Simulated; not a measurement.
# Charge state 0 of Cd_Al in Al2O3 (R-3c)

One charge state (0) of a substitutional impurity in Al2O3 (R-3c), run in a cell of 80 host atoms with 1 Al taken out and 1 Cd put in.

Method: plane-wave PAW DFT, PBEsol; relaxation and single points of a defect supercell.

### Step 1. The structure

The cell holds 80 atoms: 31 Al, 1 Cd and 48 O. Its edges and angles: a = 10.278 Å, b = 10.278 Å, c = 10.278 Å, α = 55.3°, β = 55.3°, γ = 55.3°. It derives from Al2O3 (space group R-3c). Nearest the centre at fractional (0.426, 0.426, 0.426): Cd2 at 0.00 Å, O49 at 1.86 Å, O20 at 1.86 Å, O26 at 1.86 Å, O47 at 1.97 Å, O25 at 1.97 Å, O18 at 1.97 Å, Al1 at 2.66 Å.

The host's dielectric constants go in as inputs: (3.29, 3.29, 3.26) for the electrons alone, (9.66, 9.66, 11.75) with the ions, from a response run on this crystal (DFPT, PBEsol) at that run's own cell.

The cell's shortest repeat is 9.5 Å.

The run is spin-polarised, with the moment locked to 1 μB.

### Step 2. Geometry, PBEsol

Random displacements of about 0.05 Å break the site symmetry at the start, so that the relaxation can reach a distorted minimum if there is one. Forces are taken at one point at (¼, ¼, ¼). The electron count is odd, so at least one spin is unpaired; this run locks the moment at 1 μB.

q0_M1.relax/input.yaml reads:

```yaml
crystal:
  lattice:
    - [4.77330533, 2.75586912, 8.67524507]
    - [-4.77330533, 2.75586912, 8.67524507]
    - [0.0, -5.51173823, 8.67524507]
  atoms:
    - { symbol: Al, position: [0.3239766, 0.3239766, 0.3239766] }
    - { symbol: Cd, position: [0.4260234, 0.4260234, 0.4260234] }
    - { symbol: Al, position: [0.0739766, 0.0739766, 0.0739766] }
    - { symbol: Al, position: [0.1760234, 0.1760234, 0.1760234] }
    - { symbol: O, position: [0.22208415, 0.02791585, 0.375] }
    - { symbol: O, position: [0.47208415, 0.125, 0.27791585] }
    - { symbol: O, position: [0.02791585, 0.375, 0.22208415] }
    - { symbol: O, position: [0.375, 0.22208415, 0.02791585] }
    - { symbol: O, position: [0.125, 0.27791585, 0.47208415] }
    - { symbol: O, position: [0.27791585, 0.47208415, 0.125] }
    - { symbol: Al, position: [0.3239766, 0.3239766, 0.8239766] }
    - { symbol: Al, position: [0.4260234, 0.4260234, 0.9260234] }
    - { symbol: Al, position: [0.0739766, 0.0739766, 0.5739766] }
    - { symbol: Al, position: [0.1760234, 0.1760234, 0.6760234] }
    - { symbol: O, position: [0.22208415, 0.02791585, 0.875] }
    - { symbol: O, position: [0.47208415, 0.125, 0.77791585] }
    - { symbol: O, position: [0.02791585, 0.375, 0.72208415] }
    - { symbol: O, position: [0.375, 0.22208415, 0.52791585] }
    - { symbol: O, position: [0.125, 0.27791585, 0.97208415] }
    - { symbol: O, position: [0.27791585, 0.47208415, 0.625] }
    - { symbol: Al, position: [0.3239766, 0.8239766, 0.3239766] }
    - { symbol: Al, position: [0.4260234, 0.9260234, 0.4260234] }
    - { symbol: Al, position: [0.0739766, 0.5739766, 0.0739766] }
    - { symbol: Al, position: [0.1760234, 0.6760234, 0.1760234] }
    - { symbol: O, position: [0.22208415, 0.52791585, 0.375] }
    - { symbol: O, position: [0.47208415, 0.625, 0.27791585] }
    - { symbol: O, position: [0.02791585, 0.875, 0.22208415] }
    - { symbol: O, position: [0.375, 0.72208415, 0.02791585] }
    - { symbol: O, position: [0.125, 0.77791585, 0.47208415] }
    - { symbol: O, position: [0.27791585, 0.97208415, 0.125] }
    - { symbol: Al, position: [0.3239766, 0.8239766, 0.8239766] }
    - { symbol: Al, position: [0.4260234, 0.9260234, 0.9260234] }
    - { symbol: Al, position: [0.0739766, 0.5739766, 0.5739766] }
    - { symbol: Al, position: [0.1760234, 0.6760234, 0.6760234] }
    - { symbol: O, position: [0.22208415, 0.52791585, 0.875] }
    - { symbol: O, position: [0.47208415, 0.625, 0.77791585] }
    - { symbol: O, position: [0.02791585, 0.875, 0.72208415] }
    - { symbol: O, position: [0.375, 0.72208415, 0.52791585] }
    - { symbol: O, position: [0.125, 0.77791585, 0.97208415] }
    - { symbol: O, position: [0.27791585, 0.97208415, 0.625] }
    - { symbol: Al, position: [0.8239766, 0.3239766, 0.3239766] }
    - { symbol: Al, position: [0.9260234, 0.4260234, 0.4260234] }
    - { symbol: Al, position: [0.5739766, 0.0739766, 0.0739766] }
    - { symbol: Al, position: [0.6760234, 0.1760234, 0.1760234] }
    - { symbol: O, position: [0.72208415, 0.02791585, 0.375] }
    - { symbol: O, position: [0.97208415, 0.125, 0.27791585] }
    - { symbol: O, position: [0.52791585, 0.375, 0.22208415] }
    - { symbol: O, position: [0.875, 0.22208415, 0.02791585] }
    - { symbol: O, position: [0.625, 0.27791585, 0.47208415] }
    - { symbol: O, position: [0.77791585, 0.47208415, 0.125] }
    - { symbol: Al, position: [0.8239766, 0.3239766, 0.8239766] }
    - { symbol: Al, position: [0.9260234, 0.4260234, 0.9260234] }
    - { symbol: Al, position: [0.5739766, 0.0739766, 0.5739766] }
    - { symbol: Al, position: [0.6760234, 0.1760234, 0.6760234] }
    - { symbol: O, position: [0.72208415, 0.02791585, 0.875] }
    - { symbol: O, position: [0.97208415, 0.125, 0.77791585] }
    - { symbol: O, position: [0.52791585, 0.375, 0.72208415] }
    - { symbol: O, position: [0.875, 0.22208415, 0.52791585] }
    - { symbol: O, position: [0.625, 0.27791585, 0.97208415] }
    - { symbol: O, position: [0.77791585, 0.47208415, 0.625] }
    - { symbol: Al, position: [0.8239766, 0.8239766, 0.3239766] }
    - { symbol: Al, position: [0.9260234, 0.9260234, 0.4260234] }
    - { symbol: Al, position: [0.5739766, 0.5739766, 0.0739766] }
    - { symbol: Al, position: [0.6760234, 0.6760234, 0.1760234] }
    - { symbol: O, position: [0.72208415, 0.52791585, 0.375] }
    - { symbol: O, position: [0.97208415, 0.625, 0.27791585] }
    - { symbol: O, position: [0.52791585, 0.875, 0.22208415] }
    - { symbol: O, position: [0.875, 0.72208415, 0.02791585] }
    - { symbol: O, position: [0.625, 0.77791585, 0.47208415] }
    - { symbol: O, position: [0.77791585, 0.97208415, 0.125] }
    - { symbol: Al, position: [0.8239766, 0.8239766, 0.8239766] }
    - { symbol: Al, position: [0.9260234, 0.9260234, 0.9260234] }
    - { symbol: Al, position: [0.5739766, 0.5739766, 0.5739766] }
    - { symbol: Al, position: [0.6760234, 0.6760234, 0.6760234] }
    - { symbol: O, position: [0.72208415, 0.52791585, 0.875] }
    - { symbol: O, position: [0.97208415, 0.625, 0.77791585] }
    - { symbol: O, position: [0.52791585, 0.875, 0.72208415] }
    - { symbol: O, position: [0.875, 0.72208415, 0.52791585] }
    - { symbol: O, position: [0.625, 0.77791585, 0.97208415] }
    - { symbol: O, position: [0.77791585, 0.97208415, 0.625] }
  host:
    repeats: [2, 2, 2]
    atoms:
      - { symbol: Al, position: [0.6479532, 0.6479532, 0.6479532] }
      - { symbol: Al, position: [0.8520468, 0.8520468, 0.8520468] }
      # ... 8 more atoms of the perfect host
basis:
  ecutwfc: 420
  xc_grid: 2
hamiltonian:
  xc: pbesol
  pseudopotentials: { kind: paw, paw: { folder: soft_1 }, xc_functional: pbe }
kpoints:
  mp_grid: { grid: [1, 1, 1], shift: [0.25, 0.25, 0.25] }
magnetization:
  spin_polarized: true
  initial_magnetization: 1
  spin_locking: { lock_magnetization: hard }
scf:
  occupations: { method: fixed }
  max_iter: 100
output:
  forces: true
  charged_corrections:
    epsilon: [3.29, 3.29, 3.26]
    static_epsilon: [9.66, 9.66, 11.75]
    defect_position: [0.426023, 0.426023, 0.426023]
relax:
  f_tol: 0.02
  max_steps: 80
  random_displacement: { amplitude: 0.05, seed: 3972 }
checkpoint:
  write: "../q0_M1.relax.run"
  compress: false
  write_wavefunctions: true
  write_every: 100000
```

Command:

```console
dft run input.yaml --threads 4 --pin off --max-ram 7536MiB --backend cpu --events-out ev --progress --plain --runs-dir out
```

Numbers of over 12 decimals in the logs are rounded to 6 here.

Log:

```text
[... repeated set-up lines and file paths are left out, and long positions are rounded to six places ...]
Engine: dft, aarch64-unknown-linux-gnu
Pseudopotentials: kind: paw
Pseudopotential: Al, paw, valence charge 3, recommended cutoff 420 eV (normal), soft_1/Al.paw
Pseudopotential: Cd, paw, valence charge 20, recommended cutoff 420 eV (normal), soft_1/Cd.paw
Pseudopotential: O, paw, valence charge 6, recommended cutoff 420 eV (normal), soft_1/O.paw
Functional definition: PBEsol
  exchange = pbesol_x
  correlation = pbesol_c
Crystal: 80 atoms, lattice volume = 684.717 Å³
Basis set: ecut = 420 eV, 13355 PW (Γ), exchange–correlation on 144×144×144 points (8 copies of the dense FFT grid, shifted against one another)
Bands: 281, of which v1, the nominal top of the filled ones, is band 201 counted from 1 (200 counted from 0)
Symmetry: 1 space group operations
k-points: 1
Non-local potential: Al, projectors of the file, l = 0: 2, l = 1: 2, l = 2: 1
Non-local potential: Cd, projectors of the file, l = 0: 3, l = 1: 2, l = 2: 2, l = 3: 1
Non-local potential: O, projectors of the file, l = 0: 2, l = 1: 2, l = 2: 1
PAW form: soft (Blöchl's): semilocal exchange-correlation on the pseudo side does not see the compensation charge
PAW frozen core: Al, regenerated for the run's functional, and the local potential with it (the file was generated under x = pbe(κ = 0.804, μ = 0.219515), c = pbe(β = 0.066725))
PAW frozen core: Cd, regenerated for the run's functional, and the local potential with it (the file was generated under x = pbe(κ = 0.804, μ = 0.219515), c = pbe(β = 0.066725))
PAW frozen core: O, regenerated for the run's functional, and the local potential with it (the file was generated under x = pbe(κ = 0.804, μ = 0.219515), c = pbe(β = 0.066725))
PAW one-centre angular grid: Al, 110 points (default); XC on 64 Gauss nodes
PAW one-centre angular grid: Cd, 590 points (default); XC on 64 Gauss nodes
PAW one-centre angular grid: O, 110 points (default); XC on 64 Gauss nodes
Initial density: superposition of atomic densities (chi_scale 0.1, normalization cell, long waves kept (reshape's long-wave potential 0.67 eV rms))
Starting moments: Σ|m| = 1 μB on 80 of 80 sites
Initial wavefunctions: pseudopotential atomic-orbital guess
Functional: x = pbesol(κ = 0.804, μ = 0.123457), c = pbesol(β = 0.046)
SCF iter   1: F=—  HF=-51511.642125 eV  |F-HF|=—  |Δ(HF+E_count)|=         —  Δρ=6.20e-2 (↑6.13e-2 ↓6.20e-2)  dr2=1.17e2  dr2_m=3.38e-1  M=1.000 μB ∫|m|=1.015 μB  β_m=0.30  ethr=3.10e-3  ⟨swp⟩=6.0  Hψ=1722  notcnv=0  defer=156
preconditioner: auto → Resta (q_TF=auto, 2.496 Å⁻¹)  ε∞=3.3  [insulator: Δε(μ)=0.066 eV  Ē_g=18.427 eV  n_scr=174 (ndim 8)  ℏωp=28.1 eV  f_vac=0.000  ε∞_Penn≈3.3]
spin=Collinear: Resta preconditioning applied to the charge; magnetization (m = ρ↑ − ρ↓) channel mixes plain (no charge-response kernel on spin).
SCF iter   2: F=—  HF=-51486.387892 eV  |F-HF|=—  |Δ(HF+E_count)|=    2.53e1  Δρ=3.15e-2 (↑3.12e-2 ↓3.15e-2)  dr2=3.57e1  dr2_m=8.90e-2  M=1.000 μB ∫|m|=1.031 μB  β_m=0.44  ethr=3.10e-3  ⟨swp⟩=2.5  Hψ=991  notcnv=0  defer=157
SCF iter   3: F=—  HF=-51478.139069 eV  |F-HF|=—  |Δ(HF+E_count)|=    8.25e0  Δρ=2.02e-2 (↑1.41e-2 ↓2.02e-2)  dr2=4.48e0  dr2_m=2.93e-1  M=1.000 μB ∫|m|=1.120 μB  β_m=0.46  ethr=3.10e-3  ⟨swp⟩=3.0  Hψ=1411  notcnv=0  defer=157
SCF iter   4: F=—  HF=-51477.436691 eV  |F-HF|=—  |Δ(HF+E_count)|=   7.02e-1  Δρ=1.40e-2 (↑8.03e-3 ↓1.40e-2)  dr2=1.77e0  dr2_m=2.12e-1  M=1.000 μB ∫|m|=1.108 μB  β_m=0.55  ethr=1.12e-3  ⟨swp⟩=2.0  Hψ=981  notcnv=0  defer=157
SCF iter   5: F=—  HF=-51477.501341 eV  |F-HF|=—  |Δ(HF+E_count)|=   6.46e-2  Δρ=1.22e-2 (↑5.32e-3 ↓1.22e-2)  dr2=1.50e0  dr2_m=1.49e-1  M=1.000 μB ∫|m|=1.105 μB  β_m=0.48  ethr=4.41e-4  ⟨swp⟩=2.0  Hψ=981  notcnv=0  defer=157
SCF iter   6: F=—  HF=-51477.284872 eV  |F-HF|=—  |Δ(HF+E_count)|=   2.16e-1  Δρ=7.76e-3 (↑1.64e-3 ↓7.76e-3)  dr2=4.49e-1  dr2_m=8.44e-2  M=1.000 μB ∫|m|=1.088 μB  β_m=0.59  ethr=3.73e-4  ⟨swp⟩=2.0  Hψ=426  notcnv=0  defer=157
SCF iter   7: F=—  HF=-51477.276959 eV  |F-HF|=—  |Δ(HF+E_count)|=   7.91e-3  Δρ=8.13e-3 (↑8.40e-4 ↓8.13e-3)  dr2=4.64e-1  dr2_m=9.20e-2  M=1.000 μB ∫|m|=1.083 μB  β_m=0.41  ethr=1.12e-4  ⟨swp⟩=2.0  Hψ=782  notcnv=0  defer=157
SCF iter   8: F=—  HF=-51477.260646 eV  |F-HF|=—  |Δ(HF+E_count)|=   1.63e-2  Δρ=6.46e-3 (↑4.33e-4 ↓6.46e-3)  dr2=2.84e-1  dr2_m=6.23e-2  M=1.000 μB ∫|m|=1.077 μB  β_m=0.32  ethr=1.12e-4  ⟨swp⟩=2.0  Hψ=411  notcnv=0  defer=156
SCF iter   9: F=—  HF=-51477.251443 eV  |F-HF|=—  |Δ(HF+E_count)|=   9.20e-3  Δρ=2.40e-3 (↑2.84e-4 ↓2.40e-3)  dr2=3.42e-2  dr2_m=9.27e-3  M=1.000 μB ∫|m|=1.070 μB  β_m=0.41  ethr=7.08e-5  ⟨swp⟩=2.0  Hψ=411  notcnv=0  defer=156
SCF iter  10: F=—  HF=-51477.251222 eV  |F-HF|=—  |Δ(HF+E_count)|=   2.22e-4  Δρ=8.69e-4 (↑1.42e-4 ↓8.69e-4)  dr2=4.56e-3  dr2_m=1.16e-3  M=1.000 μB ∫|m|=1.068 μB  β_m=0.39  ethr=8.52e-6  ⟨swp⟩=2.0  Hψ=415  notcnv=0  defer=157
SCF iter  11: F=—  HF=-51477.251965 eV  |F-HF|=—  |Δ(HF+E_count)|=   7.44e-4  Δρ=1.27e-3 (↑8.44e-5 ↓1.27e-3)  dr2=9.52e-3  dr2_m=2.57e-3  M=1.000 μB ∫|m|=1.068 μB  β_m=0.70  ethr=1.14e-6  ⟨swp⟩=1.0  Hψ=562  notcnv=0  defer=156
SCF iter  12: F=—  HF=-51477.251832 eV  |F-HF|=—  |Δ(HF+E_count)|=   1.33e-4  Δρ=4.84e-4 (↑2.81e-5 ↓4.84e-4)  dr2=1.56e-3  dr2_m=3.62e-4  M=1.000 μB ∫|m|=1.068 μB  β_m=0.77  ethr=1.14e-6  ⟨swp⟩=1.5  Hψ=410  notcnv=0  defer=156
SCF iter  13: F=—  HF=-51477.251803 eV  |F-HF|=—  |Δ(HF+E_count)|=   2.92e-5  Δρ=1.15e-4 (↑1.22e-5 ↓1.15e-4)  dr2=7.86e-5  dr2_m=2.10e-5  M=1.000 μB ∫|m|=1.068 μB  β_m=0.72  ethr=3.88e-7  ⟨swp⟩=1.5  Hψ=410  notcnv=0  defer=156
SCF iter  14: F=—  HF=-51477.251802 eV  |F-HF|=—  |Δ(HF+E_count)|=   8.10e-7  Δρ=8.73e-5 (↑3.68e-6 ↓8.73e-5)  dr2=4.93e-5  dr2_m=1.17e-5  M=1.000 μB ∫|m|=1.068 μB  β_m=0.86  ethr=1.96e-8  ⟨swp⟩=1.0  Hψ=409  notcnv=0  defer=156
SCF iter  15: F=—  HF=-51477.251801 eV  |F-HF|=—  |Δ(HF+E_count)|=   1.09e-6  Δρ=2.08e-5 (↑3.06e-6 ↓2.08e-5)  dr2=2.78e-6  dr2_m=6.77e-7  M=1.000 μB ∫|m|=1.068 μB  β_m=0.68  ethr=2.49e-9  ⟨swp⟩=2.0  Hψ=1153  notcnv=0
SCF iter  16: F=—  HF=-51477.251801 eV  |F-HF|=—  |Δ(HF+E_count)|=   4.17e-8  Δρ=2.06e-5 (↑7.48e-7 ↓2.06e-5)  dr2=2.73e-6  dr2_m=6.48e-7  M=1.000 μB ∫|m|=1.068 μB  β_m=0.50  ethr=6.94e-10  ⟨swp⟩=2.0  Hψ=971  notcnv=0
SCF iter  17: F=—  HF=-51477.251801 eV  |F-HF|=—  |Δ(HF+E_count)|=   4.91e-8  Δρ=1.13e-5 (↑3.53e-7 ↓1.13e-5)  dr2=7.99e-7  dr2_m=1.98e-7  M=1.000 μB ∫|m|=1.068 μB  β_m=0.40  ethr=6.81e-10  ⟨swp⟩=2.0  Hψ=970  notcnv=0
SCF iter  18: F=-51477.251801 eV  HF=-51477.251801 eV  |F-HF|=6.16e-9  |Δ(HF+E_count)|=   1.99e-8  Δρ=1.10e-6 (↑1.85e-7 ↓1.10e-6)  dr2=7.91e-9  dr2_m=1.91e-9  M=1.000 μB ∫|m|=1.068 μB  ethr=1.99e-10  ⟨swp⟩=2.0  Hψ=771  notcnv=0
SCF 1 converged in 18 iterations: F = -51477.251801 eV  dr2 = 7.91e-9
  greatest PAW one-centre occupation: 1.000 electrons in one spin orbital (limit 2), on the Cd atom at site 1 (counted from 0), in its partial waves of l = 0
relax step   1: F+E_penalty+E_count = -51477.25180091 eV  Δ(F+E_penalty+E_count) = +0.000e0 eV  max|allowed force component| = 7.292e0 eV/Å  Δτ_max = 0.0000 Å  (18 SCF iters, dr2 threshold 1.00e-5 eV, accepted)
[... the SCF cycles and remarks between the steps are left out from here to the last step ...]
relax step   2: F+E_penalty+E_count = -51481.17152185 eV  Δ(F+E_penalty+E_count) = -3.920e0 eV  max|allowed force component| = 2.426e0 eV/Å  Δτ_max = 0.1696 Å  (11 SCF iters, dr2 threshold 1.00e-4 eV, accepted)
relax step   3: F+E_penalty+E_count = -51482.35662043 eV  Δ(F+E_penalty+E_count) = -1.185e0 eV  max|allowed force component| = 3.257e-1 eV/Å  Δτ_max = 0.1299 Å  (10 SCF iters, dr2 threshold 1.00e-4 eV, accepted)
relax step   4: F+E_penalty+E_count = -51482.36590468 eV  Δ(F+E_penalty+E_count) = -9.284e-3 eV  max|allowed force component| = 1.016e-1 eV/Å  Δτ_max = 0.0429 Å  (11 SCF iters, dr2 threshold 6.63e-6 eV, accepted)
relax step   5: F+E_penalty+E_count = -51482.36982419 eV  Δ(F+E_penalty+E_count) = -3.920e-3 eV  max|allowed force component| = 1.367e-2 eV/Å  Δτ_max = 0.0098 Å  (11 SCF iters, dr2 threshold 6.45e-7 eV, accepted)
iter 1 solved again at ethr=1.00e-12 eV; its pass at ethr=3.10e-3 eV (dr2=2.48e-9 eV) is discarded
SCF iter   1: F=—  HF=-51482.369824 eV  |F-HF|=—  |Δ(HF+E_count)|=         —  Δρ=5.01e-7 (↑2.65e-7 ↓5.01e-7)  dr2=2.63e-9  dr2_m=3.43e-10  M=1.000 μB ∫|m|=1.093 μB  β_m=0.30  ethr=1.00e-12  ⟨swp⟩=2.0  Hψ=1675  notcnv=0  defer=153
iter 2 did not close the SCF: its close was put off for a magnetic moment that had not settled (scf_convergence_deferred on its scf_iter line)
SCF iter   2: F=-51482.369824 eV  HF=-51482.369824 eV  |F-HF|=3.13e-9  |Δ(HF+E_count)|=  1.89e-10  Δρ=6.33e-7 (↑2.14e-7 ↓6.33e-7)  dr2=4.58e-9  dr2_m=4.43e-10  M=1.000 μB ∫|m|=1.093 μB  β_m=0.27  ethr=1.00e-12  ⟨swp⟩=2.0  Hψ=969  notcnv=0
iter 3 did not close the SCF: its close was put off for a magnetic moment that had not settled (scf_convergence_deferred on its scf_iter line)
SCF iter   3: F=-51482.369824 eV  HF=-51482.369824 eV  |F-HF|=1.92e-9  |Δ(HF+E_count)|=  1.46e-11  Δρ=6.16e-7 (↑1.68e-7 ↓6.16e-7)  dr2=3.15e-9  dr2_m=5.92e-10  M=1.000 μB ∫|m|=1.093 μB  β_m=0.25  ethr=1.00e-12  ⟨swp⟩=1.0  Hψ=981  notcnv=0
SCF iter   4: F=-51482.369824 eV  HF=-51482.369824 eV  |F-HF|=1.75e-10  |Δ(HF+E_count)|=  5.82e-11  Δρ=2.33e-7 (↑9.33e-8 ↓2.33e-7)  dr2=5.03e-10  dr2_m=8.90e-11  M=1.000 μB ∫|m|=1.093 μB  ethr=1.00e-12  ⟨swp⟩=1.0  Hψ=979  notcnv=0
SCF 6 converged in 4 iterations: F = -51482.369824 eV  dr2 = 5.03e-10
relax step   6: F+E_penalty+E_count = -51482.36982419 eV  Δ(F+E_penalty+E_count) = -9.168e-10 eV  max|allowed force component| = 1.367e-2 eV/Å  Δτ_max = 0.0000 Å  (4 SCF iters, accepted)
NSCF: frozen V_eff on 1 k-points
the band table was solved once a step of the walk had ended and its energy, with any forces and stress, was formed, with the checks that follow a solve (2830 applications of the Hamiltonian). They found nothing against the state; [...]
SCF converged after 4 iterations
Magnetization: 1.0000 μB (201.0000 up, 200.0000 down)
Absolute magnetization: 1.0925 μB (∫|ρ↑−ρ↓|, with the PAW one-centre terms)
Spin contamination: 0.0009 ħ² per cell (⟨S²⟩ above its minimum at these occupations)
Per-site moments (μB) at R_I (Å): [(-0.000703631, 0.772353), (0.122944, 0.844164), (-5.899547860992979e-5, 0.767279), [... 77 left out ...]
Free energy (F): -51482.369824 eV
Harris-Foulkes:  -51482.369824 eV  (|F-HF|=1.75e-10)
Internal energy: -51482.369824 eV  (E = F + TS)
E sigma→0 (E₀):  -51482.369824 eV
Fermi energy:    8.440077 (↑ 8.257128, ↓ 8.440077) eV
--- Per-component energies (eV) ---
  E_band       = 80.053830
  E_kinetic    = 9518.708378
  E_local      = -19996.624580  (includes V_loc(G=0)·N_el)
  E_nonlocal   = 2947.661977
  E_hartree    = 7986.729189
  E_xc         = -4800.014668
  E_vxc        = -5583.160575  (∫ρ·V_xc dr)
  E_paw        = -25753.710546  (= ΣΔE_a)
  E_vpaw       = -2780.028189  (= ΣTr[D̂ρ^β])
  E_aug_tail   = 0.038429  (compensation charges beyond the density's cutoff)
  E_ewald      = -21387.787095
  E_core_change = 2.629092  (= ΣΔE_core)
  E_smearing   = -0.000000  (= −TS)
  E_closure    = 0.000000  (closes the sum)
  Σ components = -51482.369824   (vs F -51482.369824, Δ=0.00e0)
--- Forces (eV/Å), atoms counted from 1 ---
  atom   1  Al     0.00007492     0.00222992     0.00819244
  atom   2  Cd    -0.00545961     0.00256989    -0.01016214
  [... 15 atoms left out ...]
  atom  18  O      0.00358432     0.00016434     0.00406265
  [... 1 atom left out ...]
  atom  20  O      0.00070301    -0.00396816     0.00692542
  [... 4 atoms left out ...]
  atom  25  O     -0.00352324    -0.00356340    -0.00039253
  atom  26  O     -0.00296695    -0.00395519    -0.00344688
  [... 20 atoms left out ...]
  atom  47  O     -0.00284792     0.00474466     0.00011145
  [... 1 atom left out ...]
  atom  49  O      0.00326189     0.00438303     0.00139527
  [... 3 atoms left out ...]
  atom  53  Al    -0.00006816     0.00763318    -0.00341259
  [... 9 atoms left out ...]
  atom  63  Al     0.00185571    -0.00455411    -0.00986156
  [... 17 atoms left out ...]
  max |Σ_I F_I| component: 5.57e-6 eV/Å
--- Band table (eV) ---
  k-point 0 ↑: bands = ["-91.8173", "-52.9524", "-52.9507", "-52.9460", [... 273 left out ...] "20.8433", "20.9525", "20.9739", "20.9855"]
  k-point 0 ↓: bands = ["-91.6956", "-52.8367", "-52.8290", "-52.8275", [... 273 left out ...] "20.8515", "20.9568", "20.9799", "20.9926"]
--- Relaxed structure (6 steps of the walk, 6 accepted, 0 SCFs on fresh bases) ---
  F+E_penalty+E_count = -51482.36982419 eV   max|allowed force component| = 1.367e-2 eV/Å
  atoms:
    - { symbol: Al, position: [0.325094, 0.324690, 0.324154] }
    - { symbol: Cd, position: [0.433153, 0.432747, 0.432127] }
    [... 15 atoms left out ...]
    - { symbol: O, position: [0.377713, 0.205268, 0.528962] }
    [... 1 atom left out ...]
    - { symbol: O, position: [0.252023, 0.475002, 0.652527] }
    [... 4 atoms left out ...]
    - { symbol: O, position: [0.205744, 0.529562, 0.376757] }
    - { symbol: O, position: [0.475436, 0.653219, 0.250985] }
    [... 20 atoms left out ...]
    - { symbol: O, position: [0.529947, 0.377378, 0.204738] }
    [... 1 atom left out ...]
    - { symbol: O, position: [0.653488, 0.251658, 0.474455] }
    [... 3 atoms left out ...]
    - { symbol: Al, position: [0.577081, 0.068779, 0.574231] }
    [... 9 atoms left out ...]
    - { symbol: Al, position: [0.575198, 0.576842, 0.068179] }
    [... 17 atoms left out ...]
```

The job ended after 2.5 min (4 threads of Arm Neoverse V1, shared host; peak memory 2.4 GiB; 9.6 min of CPU time).

(Continued in part 2 of 2.)

[Logs are printed without paths, hosts, clocks, repeated set-up lines and the standing remarks that a program may print on its own settings, such as how far it seeks lower states.]

[Hosts, paths, dates, database ids (printed as entryN), source tags and the programs' standing remarks are cut or masked in the printed files.]

[A defect's name tells the site on which it was built; relaxed atoms can leave that site.]

[For some hosts the program warned that the k-mesh of the response run may be too coarse for force constants and the static dielectric constant; such warnings are not shown here.]
